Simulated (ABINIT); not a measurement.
**Beyond one shot: Cl (Cmce)**

How far does self-consistency move the gap of Cl (Cmce)?

Calculated with ABINIT 10.8.3; PBE and many-body steps on it, plane waves.

## 1. The starting structure

Symmetry: Cmce, No. 64, orthorhombic system. Conventional cell: a = 6.290 Å, b = 4.500 Å, c = 8.210 Å, α = 90.00°, β = 90.00°, γ = 90.00°. Nearest to Cl lie 1 Cl at 2.02 Å.

The cell and positions come from the Crystallography Open Database and are kept as given unless a step says otherwise.

## 2. Empty states on the mesh, 4×4×2 mesh, 163 bands

This step: ABINIT 10.8.3; DFT, PBE, plane waves, norm-conserving pseudopotentials.

The sums over transitions need many empty states on a uniform mesh; this step solves for them.

Contents of run.abi:

```
acell 3*1.0 Angstrom
rprim 
  3.145000000000 -2.250000000000 0.000000000000
  3.145000000000 2.250000000000 0.000000000000
  0.000000000000 0.000000000000 8.210000000000
ntypat 1
znucl 17
natom 4
typat 1 1 1 1
xred 
  0.870000000000 0.130000000000 0.100000000000
  0.630000000000 0.370000000000 0.600000000000
  0.130000000000 0.870000000000 0.900000000000
  0.370000000000 0.630000000000 0.400000000000
pp_dirpath "pseudos"
pseudos "Cl.upf"
ecut 25
ngkpt 4 4 2
nshiftk 1
shiftk 0 0 0
kptopt 1
chksymbreak 0
irdden 1
istwfk *1
nband 163
prtvol 0
optdriver 6
gwr_task "HDIAGO"
paral_kgb 0
occopt 1
indata_prefix "in"
outdata_prefix "out"
tmpdata_prefix "tmp"
```

Started as:

```
OMP_NUM_THREADS=1 mpirun -n 4 abinit run.abi > log
```

Log:

```text
.Version 10.8.3 of ABINIT. v10.8.2 released Aug 2026.

 Symmetries : space group Cm c a (# 64); Bravais oC (1-face-center ortho.)
[... echo of the input left out ...]
== DATASET  1 ==================================================================
-   mpi_nproc: 4, omp_nthreads: 1 (-1 if OMP is not activated)

--- !DatasetInfo
iteration_state: {dtset: 1, }
dimensions: {natom: 4, nkpt: 14, mband: 163, nsppol: 1, nspinor: 1, nspden: 1, mpw: 4726, }
cutoff_energies: {ecut:  25.0, pawecutdg:  -1.0, }
[...]
Indirect band gap semiconductor
 Fundamental gap:     2.469 (eV)
   VBM:    -0.824 (eV) at k: [ 5.0000E-01,  5.0000E-01,  0.0000E+00]
   CBM:     1.645 (eV) at k: [ 0.0000E+00,  0.0000E+00,  0.0000E+00]
 Direct gap:         2.525 (eV) at k: [ 0.0000E+00,  0.0000E+00,  0.0000E+00]

== END DATASET(S) ==============================================================
================================================================================

 -outvars: echo values of variables after computation  --------
           etotal      0.0000000000E+00
            nband         163
             nkpt          14
          spgroup          64
 [... the other variables as echoed above ...]

 Calculation completed.
```

Elapsed: 4.3 min, on 4 MPI ranks of Arm Neoverse V1, shared host; peak memory 4.9 GiB; 17 min of CPU time.

Numbers from this step:

- gap: 2.469 eV
- k of the valence top: 0.5, 0.5, 0
- k of the conduction bottom: 0, 0, 0
- least direct gap: 2.525 eV
- k points computed: 14
- lowest point of the top converged band, above the valence top: 61.6846 eV

On this mesh the gap is 2.469 eV.

The density comes from a self-consistent run that is not shown.

## 3. Screening, 4×4×2 mesh, 155 bands, screening to 130.6 eV

The RPA dielectric matrix is built and inverted for each q.

This step: RPA screening on PBE, plane waves, norm-conserving pseudopotentials.

Edit run.abi of step 2 so:

```diff
@@ -22,10 +22,11 @@
 chksymbreak 0
-irdden 1
 istwfk *1
-nband 163
-prtvol 0
-optdriver 6
-gwr_task "HDIAGO"
-paral_kgb 0
 occopt 1
+irdwfk 1
+optdriver 3
+nband 155
+ecuteps 4.8
+inclvkb 2
+awtr 1
+symchi 1
 indata_prefix "in"
```

Log:

```text
.Version 10.8.3 of ABINIT. v10.8.2 released Aug 2026.

 Symmetries : space group Cm c a (# 64); Bravais oC (1-face-center ortho.)
[... echo of the input left out ...]
== DATASET  1 ==================================================================
-   mpi_nproc: 4, omp_nthreads: 1 (-1 if OMP is not activated)

--- !DatasetInfo
iteration_state: {dtset: 1, }
dimensions: {natom: 4, nkpt: 14, mband: 155, nsppol: 1, nspinor: 1, nspden: 1, mpw: 4726, }
cutoff_energies: {ecut:  25.0, pawecutdg:  -1.0, }
electrons: {nelect:   2.80000000E+01, charge:   0.00000000E+00, occopt:   1.00000000E+00, tsmear:   1.00000000E-02, }

 SCREENING: Calculation of the susceptibility and dielectric matrices

 Based on a program developped by R.W. Godby, V. Olevano, G. Onida, and L. Reining.
 Incorporated in ABINIT by V. Olevano, G.-M. Rignanese, and M. Torrent.
.Using double precision arithmetic ; gwpc =  8

[... cell and pseudopotentials left out ...]
--------------------------------------------------------------------------------

 ==== K-mesh for the wavefunctions ====
 Number of points in the irreducible wedge :    14
[... list of points left out ...]
 Together with  8 symmetry operations and time-reversal symmetry
 yields    32 points in the full Brillouin Zone.

 ==== Q-mesh for the screening function ====
 Number of points in the irreducible wedge :    14
[... list of points left out ...]
 Together with  8 symmetry operations and time-reversal symmetry
 yields    32 points in the full Brillouin Zone.

 setmesh: FFT mesh size selected  =    24x   24x   54
          total number of points  =        31104

 vcoul_init : cutoff-mode = AUXILIARY_FUNCTION
 q-points for optical limit:   1
     1)      0.000010    0.000020    0.000030

- screening: taking advantage of time-reversal symmetry
- Maximum band index for partially occupied states nbvw = 14
- Remaining bands to be divided among processors   nbcw = 141
- Number of bands treated by each node ~35

 Number of electrons calculated from density =   28.0000; Expected =   28.0000
 average of density, n =  0.035710
 r_s =    1.8838
 omega_plasma =   18.2284 [eV]

 calculating chi0 at frequencies [eV] :
  1    0.000000E+00    0.000000E+00
  2    0.000000E+00    1.822838E+01

--------------------------------------------------------------------------------
  q-point number  1        q = ( 0.000000, 0.000000, 0.000000) [r.l.u.]
--------------------------------------------------------------------------------
[... chi0 elements left out ...]
 For q-point:  0.000010 0.000020 0.000030
  dielectric constant =   2.8120
  dielectric constant without local fields =   3.4605

  Average fulfillment of the sum rule on Im[epsilon] for q-point    1 :     73.32  [%]
[... wings left out ...]
  q-point number  2        q = ( 0.250000, 0.000000, 0.000000) [r.l.u.]
--------------------------------------------------------------------------------
[... chi0 elements left out ...]
  Average fulfillment of the sum rule on Im[epsilon] for q-point    2 :     76.73  [%]

 [... 12 further q-points ...]
```

Wall time 2.4 min (4 MPI ranks); peak memory 1.9 GiB.

Numbers from this step:

| Item | Value |
| --- | --- |
| ε∞ with local fields, on this mesh, along the program's q direction | 2.812 |
| the same without local fields | 3.461 |
| plasma frequency | 18.23 eV |
| plane waves in the screening matrix | 403 |

Local fields lower ε∞ by 19 %. On a Γ-centred mesh this coarse the value itself is usually too large, while a short band sum pulls it down.

## 4. G0W0

The self-energy is evaluated for the states that the input lists, and the levels follow from it, in one-shot runs by the linearised quasiparticle equation.

This step: G0W0 on PBE, plane waves, norm-conserving pseudopotentials.

Edit run.abi of step 3 so:

```diff
@@ -25,8 +25,17 @@
 irdwfk 1
-optdriver 3
+optdriver 4
 nband 155
+gwcalctyp 0
+ecutsigx 25
+symsigma 1
+nkptgw 2
+kptgw 
+  0.5000000000 0.5000000000 0.0000000000
+  0.0000000000 0.0000000000 0.0000000000
+bdgw 
+  13 16
+  13 16
 ecuteps 4.8
-inclvkb 2
-awtr 1
-symchi 1
+irdscr 1
+ppmodel 1
 indata_prefix "in"
```

Log:

```text
.Version 10.8.3 of ABINIT. v10.8.2 released Aug 2026.

 Symmetries : space group Cm c a (# 64); Bravais oC (1-face-center ortho.)
[... echo of the input left out ...]
== DATASET  1 ==================================================================
-   mpi_nproc: 4, omp_nthreads: 1 (-1 if OMP is not activated)

--- !DatasetInfo
iteration_state: {dtset: 1, }
dimensions: {natom: 4, nkpt: 14, mband: 155, nsppol: 1, nspinor: 1, nspden: 1, mpw: 4726, }
cutoff_energies: {ecut:  25.0, pawecutdg:  -1.0, }
electrons: {nelect:   2.80000000E+01, charge:   0.00000000E+00, occopt:   1.00000000E+00, tsmear:   1.00000000E-02, }

 SIGMA: Calculation of the GW corrections

 Based on a program developped by R.W. Godby, V. Olevano, G. Onida, and L. Reining.
 Incorporated in ABINIT by V. Olevano, G.-M. Rignanese, and M. Torrent.
.Using double precision arithmetic ; gwpc =  8

[... cell and pseudopotentials left out ...]
--------------------------------------------------------------------------------

 ==== K-mesh for the wavefunctions ====
 Number of points in the irreducible wedge :    14
[... list of points left out ...]
 Together with  8 symmetry operations and time-reversal symmetry
 yields    32 points in the full Brillouin Zone.

 ==== Q-mesh for screening function ====
 Number of points in the irreducible wedge :    14
[... list of points left out ...]
 Together with  8 symmetry operations and time-reversal symmetry
 yields    32 points in the full Brillouin Zone.

 vcoul_init : cutoff-mode = AUXILIARY_FUNCTION
 q-points for optical limit:   1
     1)      0.000010    0.000020    0.000030
 setmesh: FFT mesh size selected  =    36x   36x   72
          total number of points  =        93312

 Number of electrons calculated from density =   28.0000; Expected =   28.0000
 average of density, n =  0.035710
 r_s =    1.8838
 omega_plasma =   18.2284 [eV]

 === KS Band Gaps ===
  >>>> For spin  1
   Minimum direct gap =   2.5251 [eV], located at k-point      :   0.0000  0.0000  0.0000
   Fundamental gap    =   2.4691 [eV], Top of valence bands at :   0.5000  0.5000  0.0000
                                       Bottom of conduction at :   0.0000  0.0000  0.0000
 SIGMA fundamental parameters:
 PLASMON POLE MODEL  1
 number of plane-waves for SigmaX                 4675
 number of plane-waves for SigmaC and W            403
 number of plane-waves for wavefunctions          4675
 number of bands                                   155
 number of independent spin polarizations            1
 number of spinorial components                      1
 number of k-points in IBZ                          14
 number of q-points in IBZ                          14
 number of symmetry operations                       8
 number of k-points in BZ                           32
 number of q-points in BZ                           32
 number of frequencies for dSigma/dE                 9
 frequency step for dSigma/dE [eV]                0.25
 number of omega for Sigma on real axis              0
 max omega for Sigma on real axis  [eV]           0.00
 zcut for avoiding poles [eV]                     0.10

 EPSILON^-1 parameters (SCR file):
 dimension of the eps^-1 matrix on file            403
 dimension of the eps^-1 matrix used               403
 number of plane-waves for wavefunctions          4675
 number of bands                                   155
 number of q-points in IBZ                          14
 number of frequencies                               2
 number of real frequencies                          1
 number of imag frequencies                          1

 matrix elements of self-energy operator (all in [eV])

 Perturbative Calculation

--- !SelfEnergy_ee
iteration_state: {dtset: 1, }
kpoint     : [   0.500,    0.500,    0.000, ]
spin       : 1
KS_gap     :    2.546
QP_gap     :    5.769
Delta_QP_KS:    3.223
data: !SigmaeeData |
     Band     E0 <VxcDFT>   SigX SigC(E0)      Z dSigC/dE  Sig(E)    E-E0       E
       13  -1.186 -14.321 -18.741   2.516   0.788  -0.270 -15.820  -1.500  -2.686
       14  -0.824 -14.674 -19.122   2.489   0.791  -0.264 -16.224  -1.550  -2.374
       15   1.722 -14.106  -8.998  -2.996   0.792  -0.262 -12.433   1.673   3.395
       16   1.912 -14.243  -9.064  -3.012   0.790  -0.265 -12.530   1.713   3.625

--- !SelfEnergy_ee
iteration_state: {dtset: 1, }
kpoint     : [   0.000,    0.000,    0.000, ]
spin       : 1
KS_gap     :    2.525
QP_gap     :    5.684
Delta_QP_KS:    3.159
data: !SigmaeeData |
     Band     E0 <VxcDFT>   SigX SigC(E0)      Z dSigC/dE  Sig(E)    E-E0       E
       13  -0.970 -14.511 -19.022   2.518   0.791  -0.264 -16.087  -1.576  -2.546
       14  -0.880 -14.708 -19.184   2.519   0.790  -0.265 -16.255  -1.547  -2.427
       15   1.645 -13.980  -8.981  -2.969   0.794  -0.259 -12.368   1.612   3.257
       16   2.208 -14.626  -9.222  -3.144   0.786  -0.272 -12.849   1.777   3.985

== END DATASET(S) ==============================================================
================================================================================

 -outvars: echo values of variables after computation  --------
           etotal      0.0000000000E+00
            nband         155
             nkpt          14
          spgroup          64
 [... the other variables as echoed above ...]

 Calculation completed.
```

Elapsed: 36 s, on 4 MPI ranks; peak memory 2 GiB.

Numbers from this step:

- G0W0 gap on the points computed: 5.631 eV
- starting gap on the mesh: 2.469 eV
- k of the valence top: 0.5, 0.5, 0
- k of the conduction bottom: 0, 0, 0
- Z at the valence top: 0.791
- Z at the conduction bottom: 0.794
- least direct G0W0 gap on the computed points: 5.684 eV

The gap on the mesh goes from 2.47 eV to 5.63 eV, a correction of +3.16 eV.

## 5. evGW0, cycle 1

This step: evGW0 on PBE, plane waves, norm-conserving pseudopotentials.

Edit run.abi of step 4 so:

```diff
@@ -27,12 +27,36 @@
 nband 155
-gwcalctyp 0
+gwcalctyp 10
 ecutsigx 25
 symsigma 1
-nkptgw 2
+nkptgw 14
 kptgw 
+  0.0000000000 0.0000000000 0.0000000000
+  0.2500000000 0.0000000000 0.0000000000
+  0.5000000000 0.0000000000 0.0000000000
+  0.2500000000 0.2500000000 0.0000000000
+  0.5000000000 0.2500000000 0.0000000000
+  -0.2500000000 0.2500000000 0.0000000000
   0.5000000000 0.5000000000 0.0000000000
-  0.0000000000 0.0000000000 0.0000000000
+  0.0000000000 0.0000000000 0.5000000000
+  0.2500000000 0.0000000000 0.5000000000
+  0.5000000000 0.0000000000 0.5000000000
+  0.2500000000 0.2500000000 0.5000000000
+  0.5000000000 0.2500000000 0.5000000000
+  -0.2500000000 0.2500000000 0.5000000000
+  0.5000000000 0.5000000000 0.5000000000
 bdgw 
-  13 16
-  13 16
+  5 18
+  5 18
+  5 18
+  5 18
+  5 18
+  5 18
+  5 18
+  5 18
+  5 18
+  5 18
+  5 18
+  5 18
+  5 18
+  5 18
 ecuteps 4.8
```

Log:

```text
.Version 10.8.3 of ABINIT. v10.8.2 released Aug 2026.

 Symmetries : space group Cm c a (# 64); Bravais oC (1-face-center ortho.)
[... echo of the input left out ...]
== DATASET  1 ==================================================================
-   mpi_nproc: 4, omp_nthreads: 1 (-1 if OMP is not activated)

--- !DatasetInfo
iteration_state: {dtset: 1, }
dimensions: {natom: 4, nkpt: 14, mband: 155, nsppol: 1, nspinor: 1, nspden: 1, mpw: 4726, }
cutoff_energies: {ecut:  25.0, pawecutdg:  -1.0, }
electrons: {nelect:   2.80000000E+01, charge:   0.00000000E+00, occopt:   1.00000000E+00, tsmear:   1.00000000E-02, }

 SIGMA: Calculation of the GW corrections

 Based on a program developped by R.W. Godby, V. Olevano, G. Onida, and L. Reining.
 Incorporated in ABINIT by V. Olevano, G.-M. Rignanese, and M. Torrent.
.Using double precision arithmetic ; gwpc =  8

[... cell and pseudopotentials left out ...]
--------------------------------------------------------------------------------

 ==== K-mesh for the wavefunctions ====
 Number of points in the irreducible wedge :    14
[... list of points left out ...]
 Together with  8 symmetry operations and time-reversal symmetry
 yields    32 points in the full Brillouin Zone.

 ==== Q-mesh for screening function ====
 Number of points in the irreducible wedge :    14
[... list of points left out ...]
 Together with  8 symmetry operations and time-reversal symmetry
 yields    32 points in the full Brillouin Zone.

 vcoul_init : cutoff-mode = AUXILIARY_FUNCTION
 q-points for optical limit:   1
     1)      0.000010    0.000020    0.000030
 setmesh: FFT mesh size selected  =    36x   36x   72
          total number of points  =        93312

 Number of electrons calculated from density =   28.0000; Expected =   28.0000
[...]
spin       : 1
KS_gap     :    2.832
QP_gap     :    5.972
Delta_QP_KS:    3.139
data: !SigmaeeData |
     Band     E_DFT   <VxcDFT>   E(N-1)  <Hhartree>   SigX  SigC[E(N-1)]    Z     dSigC/dE  Sig[E(N)]  DeltaE  E(N)_pert E(N)_diago
[...]
--- !SelfEnergy_ee
iteration_state: {dtset: 1, }
kpoint     : [   0.500,    0.500,    0.500, ]
spin       : 1
KS_gap     :    3.032
QP_gap     :    6.291
Delta_QP_KS:    3.259
data: !SigmaeeData |
     Band     E_DFT   <VxcDFT>   E(N-1)  <Hhartree>   SigX  SigC[E(N-1)]    Z     dSigC/dE  Sig[E(N)]  DeltaE  E(N)_pert E(N)_diago
[...]
17     8.111    -8.489     8.111    16.600    -3.980    -3.392     0.838    -0.194    -7.553     0.935     9.046     9.228
       18     8.111    -8.489     8.111    16.600    -3.980    -3.392     0.838    -0.194    -7.553     0.935     9.046     9.228

 New Fermi energy :        1.849961E-02 Ha ,    5.034002E-01 eV

 === QP Band Gaps ===
  >>>> For spin  1
   Minimum direct gap =   6.5122 [eV], located at k-point      :   0.0000  0.0000  0.0000
   Fundamental gap    =   6.3439 [eV], Top of valence bands at :   0.5000  0.0000  0.5000
                                       Bottom of conduction at :   0.0000  0.0000  0.0000

 writing QP data on file : out_QPS

 Convergence of QP corrections
 >>>>> For spin  1 <<<<<
.  kptgw no:  1; Maximum DeltaE = (  -1.501  -0.000) for band index: 12
.  kptgw no:  2; Maximum DeltaE = (  -1.461  -0.000) for band index: 12
.  kptgw no:  3; Maximum DeltaE = (  -1.528   0.000) for band index: 12
[...]
.  kptgw no: 13; Maximum DeltaE = (  -1.581   0.000) for band index: 11
.  kptgw no: 14; Maximum DeltaE = (   0.840  -0.000) for band index:  3

== END DATASET(S) ==============================================================
================================================================================

 -outvars: echo values of variables after computation  --------
           etotal      0.0000000000E+00
            nband         155
             nkpt          14
          spgroup          64
 [... the other variables as echoed above ...]

 Calculation completed.
```

Elapsed: 21 min, on 4 MPI ranks; peak memory 2.4 GiB.

Numbers from this step:

- quasiparticle gap on the mesh: 6.344 eV
- gap of the density functional on the mesh: 2.469 eV
- k of the valence top: 0.5, 0, 0.5
- k of the conduction bottom: 0, 0, 0
- Z at the valence top: 0.789
- Z at the conduction bottom: 0.794
- least direct quasiparticle gap on the computed points: 6.512 eV

Against G0W0 in ABINIT (4×4×2 mesh, 155 bands, screening to 130.6 eV, Godby-Needs plasmon pole), the gap moves by +0.713 eV. This first cycle still uses the starting levels; it takes the full correction, at all points of the mesh, and its linearised value is 5.537 eV, which differs from the one-shot value, so the two runs differ in points or set-up as well.

## 6. evGW0, cycle 2

The corrected levels of the last cycle go back in.

Edit run.abi of step 5 so:

```diff
@@ -64,2 +64,3 @@
 ppmodel 1
+irdqps 1
 indata_prefix "in"
```

Log:

```text
.Version 10.8.3 of ABINIT. v10.8.2 released Aug 2026.

 Symmetries : space group Cm c a (# 64); Bravais oC (1-face-center ortho.)
[... echo of the input left out ...]
== DATASET  1 ==================================================================
-   mpi_nproc: 4, omp_nthreads: 1 (-1 if OMP is not activated)

--- !DatasetInfo
iteration_state: {dtset: 1, }
dimensions: {natom: 4, nkpt: 14, mband: 155, nsppol: 1, nspinor: 1, nspden: 1, mpw: 4726, }
cutoff_energies: {ecut:  25.0, pawecutdg:  -1.0, }
[...]
.  kptgw no:  3; Maximum DeltaE = (   0.105   0.000) for band index: 11
[...]
.  kptgw no: 13; Maximum DeltaE = (   0.107   0.000) for band index: 12
.  kptgw no: 14; Maximum DeltaE = (   0.108   0.000) for band index: 11

== END DATASET(S) ==============================================================
================================================================================

 -outvars: echo values of variables after computation  --------
           etotal      0.0000000000E+00
            nband         155
             nkpt          14
          spgroup          64
 [... the other variables as echoed above ...]

 Calculation completed.
```

Run time: 22 min. Hardware: 4 MPI ranks; peak memory 2.4 GiB.

Numbers from this step:

* quasiparticle gap on the mesh: 5.945 eV
* gap of the density functional on the mesh: 2.469 eV
* k of the valence top: 0.5, 0, 0.5
* k of the conduction bottom: 0, 0, 0
* least direct quasiparticle gap on the computed points: 6.105 eV

Against the cycle before, the gap moves by −0.399 eV.

(Part 1 of 3 ends here.)

[Paths, hosts, dates, memory and timing lines, banners, echoed tables and standing remarks are left out of the program output.]

[Logs are printed without paths, hosts, clocks, repeated set-up lines and the standing remarks that a program may print on its own settings, such as how far it seeks lower states.]

[Runs of the session that timed out or met a known fault of the program may be left out.]

[Hosts, paths, dates, database ids (printed as entryN), source tags and the programs' standing remarks are cut or masked in the printed files.]

[G0W0 gaps are taken among the corrected bands and points alone; a level outside them can change the order at an edge.]

[Where the unnamed code stands beside ABINIT at settings called matched, ABINIT's density can come from a denser mesh and the files from another edition; pairs whose starting gaps differed by over 0.03 eV were left out, so agreement reads better than it is.]
